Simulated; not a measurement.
# Charge state +2 of V_Si in SiC (F-43m), part 2 of 2

One charge state (+2) of a vacancy in SiC (F-43m), run in a cell of 64 host atoms with 1 Si taken out.

Plane-wave PAW DFT, r2SCAN; relaxation and single points of a defect supercell at fixed charge in a uniform background.

So far: Starting point; Relaxation, r2SCAN.

## Step 3: Single point on the relaxed structure

Level of this step: plane-wave PAW DFT, r2SCAN; single point of a charged defect supercell on the structure relaxed with r2SCAN; PAW set soft_1.

Defect states can disperse in a cell of this size, so the energy is taken again at a 2×2×2 shifted mesh, on the relaxed structure. This run also reports how far each state near the gap is spread, and the spin density at the nuclei.

The sampling is now a 2×2×2 shifted mesh.

Input file qp2_M2.point/input.yaml:

```yaml
crystal:
  checkpoint: "../qp2_M2.relax.run"
  host: checkpoint
total_charge: 2
basis:
  ecutwfc: 500
  xc_grid: 2
hamiltonian:
  xc: r2scan
  pseudopotentials: { kind: paw, paw: { folder: soft_1 } }
kpoints:
  mp_grid: { grid: [2, 2, 2], shift: [0.5, 0.5, 0.5] }
magnetization:
  spin_polarized: true
  initial_magnetization: 2
  spin_locking: { lock_magnetization: hard }
scf:
  occupations: { method: fermi_dirac, width: 0.01 }
  max_iter: 100
output:
  forces: true
  eigenvalues: true
  charged_corrections:
    epsilon: 7.06
    static_epsilon: 10.43
    defect_position: [0.5, 0.5, 0.5]
  eigenstates: { localisation: true }
  populations: true
  efg: {}
checkpoint:
  read: "../qp2_M2.relax.run"
  write: "../qp2_M2.point.run"
  compress: false
  write_wavefunctions: false
  write_every: 100000
```

Started as:

```bash
dft run input.yaml --threads 8 --pin off --max-ram 15073MiB --backend cpu --events-out ev --progress --plain --runs-dir out
```

Numbers of over 12 decimals in the logs are rounded to 6 here.

What it wrote:

```text
[...]
crystal.checkpoint: the structure is that of <dir>, a `relax` run, at its step 8: its result, under r2scan at a charge of 2 e; 63 atoms read, 0 with a starting moment; crystal.structure_sha256 for this input is
[...]
Crystal: 63 atoms, lattice volume = 661.501 Å³
Basis set: ecut = 500 eV, 16831 PW (Γ), exchange–correlation on 128×128×128 points (8 copies of the dense FFT grid, shifted against one another)
Bands: 189, of which v1, the nominal top of the filled ones, is band 125 counted from 1 (124 counted from 0)
Symmetry: 1 space group operations
[...]
k-points: 4 of 8 (time reversal used)
[...]
Stability of the state it starts from, as read at its close in the collinear treatment: not read, because the mixer in use, unlike msr1, does not test its closes by its own steps (another_mixer); its run was given moments
Starting moments: Σ|m| = 2 μB on 63 of 63 sites; this step starts from the density that it was given
[...]
SCF iter  12: F=-27893.748110 eV  HF=-27893.748110 eV  |F-HF|=9.17e-10  |Δ(HF+E_count)|=   1.04e-7  Δρ=1.57e-6 (↑1.52e-6 ↓1.57e-6)  dr2=5.47e-8  dr2_τ=2.92e-10  dr2_m=1.34e-9  M=2.000 μB ∫|m|=3.612 μB  ethr=4.00e-11  ⟨swp⟩=9.8  Hψ=5996  notcnv=0
SCF 1 converged in 12 iterations: F = -27893.748110 eV  dr2 = 5.47e-8
[...]
this state was not tested for a lower state beside it, because the mixer in use, unlike msr1, does not test its closes by its own steps (another_mixer; see scf.mixing.algorithm and scf.lower_state_search)
SCF converged after 12 iterations
Magnetization: 2.0000 μB (126.0000 up, 124.0000 down)
Absolute magnetization: 3.6232 μB (∫|ρ↑−ρ↓|, with the PAW one-centre terms)
[...]
Per-site moments (μB) at R_I (Å): [(0.000570071, 0.775899), (0.000574568, 0.774590), (0.000745398, 0.775917), [... 60 left out ...]
Free energy (F): -27893.748110 eV
[...]
Internal energy: -27893.739420 eV  (E = F + TS)
E sigma→0 (E₀):  -27893.743765 eV
Entropy (-TS):   -0.008690 eV (-0.138 meV/atom)
Fermi energy:    8.920542 (↑ 9.134056, ↓ 8.717933) eV
[...]
--- Forces (eV/Å), atoms counted from 1 ---
  atom   1  Si    -0.04587816    -0.00574782     0.02686117
  atom   2  Si    -0.12917944     0.00440374    -0.02408852
  [... 5 atoms left out ...]
  atom   8  C      0.04275773    -0.18954909     0.08016371
  [... 18 atoms left out ...]
  atom  27  Si    -0.06952702     0.04264666    -0.13294589
  atom  28  Si    -0.06475269     0.09634084    -0.00592529
  [... 2 atoms left out ...]
  atom  31  C      0.00534695    -0.02593484     0.04719906
  [... 2 atoms left out ...]
  atom  34  Si     0.14961960     0.10779047    -0.00522773
  [... 7 atoms left out ...]
  atom  42  Si     0.26033465     0.05521962     0.06898071
  [... 3 atoms left out ...]
  atom  46  C     -0.10004485     0.04729397     0.06319603
  [... 3 atoms left out ...]
  atom  50  Si     0.29238724    -0.08342430    -0.07914001
  [... 2 atoms left out ...]
  atom  53  C     -0.10569751    -0.05533064    -0.00904815
  [... 3 atoms left out ...]
  atom  57  Si     0.01870671    -0.01948760     0.03482599
  [... 6 atoms left out ...]
  max |Σ_I F_I| component: 5.73e-3 eV/Å
--- PAW observables at the nuclei: V_zz in 10²¹ V/m², potentials from the cell's mean, atoms counted from 1 ---
  [... 14 lines on atoms farther from the defect left out ...]
  atom   8  C  V_zz =    +4.835836   η = 0.0567   by run symmetry: allowed
            electrostatic potential = -417.597278 V   contact ρ = 867.416765 e/Å³   contact ρ_s (e/Å³): all electrons +0.772539, valence +1.219147
  [... 36 lines on atoms farther from the defect left out ...]
  atom  27  Si V_zz =    +1.307528   η = 0.6341   by run symmetry: allowed
[...]
atom  28  Si V_zz =    +1.299172   η = 0.4944   by run symmetry: allowed
[...]
atom  31  C  V_zz =    +5.232435   η = 0.0128   by run symmetry: allowed
[...]
atom  34  Si V_zz =    +0.844220   η = 0.8717   by run symmetry: allowed
[...]
atom  42  Si V_zz =    +1.566284   η = 0.4141   by run symmetry: allowed
[...]
atom  46  C  V_zz =    +5.811840   η = 0.0417   by run symmetry: allowed
[...]
atom  50  Si V_zz =    +1.549505   η = 0.3666   by run symmetry: allowed
[...]
atom  53  C  V_zz =    +5.716260   η = 0.0343   by run symmetry: allowed
[...]
atom  57  Si V_zz =    +1.159821   η = 0.6554   by run symmetry: allowed
[...]
--- Charged-cell corrections in eV (Makov–Payne, q = +2.000 e, ε = 7.060 of the electrons, 10.430 with the ions) ---
[...]
E_corr1          = +1.328327  (monopole, q²α_M/2εL)
  F Makov-Payne    = n/a  (the rows are of the electrons' constant alone; dft place-levels tells what screens the charge)
[...]
--- Band table (eV; the first three rows and the last of 8) ---
[...]
[... further k-points left out ...]
--- Löwdin populations: 63 sites ---
  site symbol       q [e]    m [muB]
     0     Si      2.9247    -0.0009
     1     Si      2.9216    -0.0027
  [... 5 atoms left out ...]
     7      C      4.6851     0.6966
  [... 18 atoms left out ...]
    26     Si      2.9240     0.0191
    27     Si      2.9233     0.0190
  [... 2 atoms left out ...]
    30      C      4.6906    -0.6331
  [... 2 atoms left out ...]
    33     Si      2.9222    -0.0260
  [... 7 atoms left out ...]
    41     Si      2.9231    -0.0190
  [... 3 atoms left out ...]
    45      C      4.6563     0.5902
  [... 3 atoms left out ...]
    49     Si      2.9225    -0.0199
  [... 2 atoms left out ...]
    52      C      4.6567     0.5976
  [... 3 atoms left out ...]
    56     Si      2.9212     0.0185
  [... 6 atoms left out ...]
  spilling = 0.010055 (of n_electrons = 250.000000)
```

Wall time 2.2 min (8 threads of Arm Neoverse N1, shared host); peak memory 5.7 GiB.

The column dr2 measures how far the density is from self-consistency, as an energy; F and HF (Harris–Foulkes) agree once it is small.

Under r2SCAN at a 2×2×2 shifted mesh the largest force component on this structure is 0.43 eV/Å, so it isn't at rest in these settings.

From eigenstates.tsv, first k-point; energies on the run's zero. The participation number counts the atoms that a state is spread over, of 63; bands count from 0.

```csv
spin,band,energy (eV),occupation,participation,largest share on,share
down,118,8.019,1.00,44.3,C32,0.05
down,119,8.246,1.00,29.5,C31,0.12
down,120,8.282,1.00,37.7,C22,0.07
down,121,8.429,1.00,43.1,C29,0.05
down,122,8.447,1.00,24.7,C31,0.15
down,123,8.697,0.89,44.8,C5,0.04
down,124,8.792,0.00,45.4,C7,0.04
down,125,9.941,0.00,11.2,C46,0.15
down,126,10.425,0.00,5.0,C8,0.42
down,127,10.713,0.00,5.3,C53,0.30
down,128,11.886,0.00,58.9,Si3,0.03
up,120,8.210,1.00,35.3,C13,0.07
up,121,8.276,1.00,39.8,C39,0.06
up,122,8.380,1.00,41.5,C30,0.04
up,123,8.572,1.00,6.3,C8,0.38
up,124,8.595,1.00,39.8,C46,0.04
up,125,8.689,1.00,40.7,C8,0.08
up,126,9.227,0.00,9.4,C53,0.21
up,127,10.486,0.00,3.4,C31,0.53
up,128,11.865,0.00,58.7,Si3,0.03
up,129,11.878,0.00,58.8,Si2,0.03
up,130,11.928,0.00,58.8,Si1,0.02
```

Valence electrons by atom (Löwdin), nearest atoms first, with the excess over far atoms of the same element, which can also hold differences between inequivalent host sites (the log counts sites from 0):

| atom | distance from the centre (Å) | electrons | excess |
| --- | --- | --- | --- |
| C31 | 2.07 | 4.691 | -0.237 |
| C8 | 2.09 | 4.685 | -0.243 |
| C46 | 2.12 | 4.656 | -0.272 |
| C53 | 2.12 | 4.657 | -0.271 |
| Si27 | 3.08 | 2.924 | -0.001 |
| Si42 | 3.08 | 2.923 | -0.002 |
| Si28 | 3.08 | 2.923 | -0.002 |
| Si50 | 3.09 | 2.923 | -0.002 |

The largest moments in the atoms' spheres: C8 0.35, C31 -0.31, C53 0.30, C46 0.30, C7 0.04, C5 0.03 μB.

Isotropic hyperfine couplings from the contact spin densities (Fermi contact term with core polarisation, no dipolar part), the largest:

```csv
atom,isotope,distance from the centre (Å),contact spin density (e/Å³),A (MHz)
C8,13C,2.09,0.773,64.3
C46,13C,2.12,0.603,50.2
C53,13C,2.12,0.602,50.1
C31,13C,2.07,-0.532,-44.3
Si34,29Si,3.09,-0.258,17.0
Si12,29Si,3.09,-0.234,15.4
Si51,29Si,3.09,-0.229,15.1
Si19,29Si,3.10,-0.228,15.0
Si44,29Si,3.09,-0.220,14.5
Si59,29Si,3.11,-0.204,13.4
```

From the caveats of place-levels on the r2SCAN run of this state at a 2×2×2 shifted mesh, each cut to its opening words:

- charge +2 (2 μB): it parts from the run at its places by a charge that spreads by about 1.9 Å along one vector (1.5 Å or more is wide), by the spins about the atoms, where the [...]
- charge +2 (2 μB): the host's ions (past the first shell or, of a walk that freed a part, those that it held) aren't shown at rest: they stand up to 0.044 Å off their sites, 0.41 [...]
- charge +2 (2 μB): its moments are held at its close (magnetization.spin_locking), by a field of 0.208 eV a Bohr magneton, and its energy and levels are of the state that this [...]
- charge +2 (2 μB): flagged: stability check not made

## Step 4: Outcome

| Property | Result |
| --- | --- |
| charge | +2 |
| total moment | 2.00 μB, locked in the input |
| energy over the lowest state of this charge, uncorrected | 0.16 eV |
| energy gained in the first finished relaxation of this state as set up | 2.77 eV, from the randomly displaced start |
| largest displacement from the ideal sites | 0.23 Å |
| atoms nearest to the centre | C 2.07, C 2.09, C 2.12, C 2.12, Si 3.08, Si 3.08, Si 3.08, Si 3.09, Si 3.09, Si 3.09, Si 3.09, Si 3.09, Si 3.09, Si 3.10 Å |
| states at the filling edge | filled in part |
| largest moment in an atom's sphere | 0.35 μB on C8 |

In words: At charge +2 the cell relaxes by 2.77 eV from its start (a figure that depends in part on that start) in its first finished relaxation; after the last one (r2SCAN) atoms stand up to 0.23 Å from the ideal sites. place-levels (r2SCAN) holds charge +2 at 0 μB (lowest) and 2 μB (0.08 eV over the lowest), and puts (+2/+1) at -0.35 eV (with band filling) above the valence top, with a gap of 1.69 eV. Another run of this charge, with another spin or start, lies 0.16 eV lower under r2SCAN at a 2×2×2 shifted mesh, a margin that sampling or further relaxation can turn. The energy fell by 2.766 eV from the randomly displaced start; against the sites as typed, C46 ends farthest off, by 0.23 Å, once the mean shift is taken out. Under r2SCAN at a 2×2×2 shifted mesh, some levels at the filling edge are filled in part, under a smearing of 0.01 eV. What this leaves open: the images are only 8.7 Å apart; r2SCAN makes the gap too small and tends to spread out bound carriers; force components of up to 0.43 eV/Å remain in a run at the final settings.

[Logs are printed without paths, hosts, clocks, repeated set-up lines and the standing remarks that a program may print on its own settings, such as how far it seeks lower states.]

[Hosts, paths, dates, database ids (printed as entryN), source tags and the programs' standing remarks are cut or masked in the printed files.]

[A defect's name tells the site on which it was built; relaxed atoms can leave that site.]

[For some hosts the program warned that the k-mesh of the response run may be too coarse for force constants and the static dielectric constant; such warnings are not shown here.]
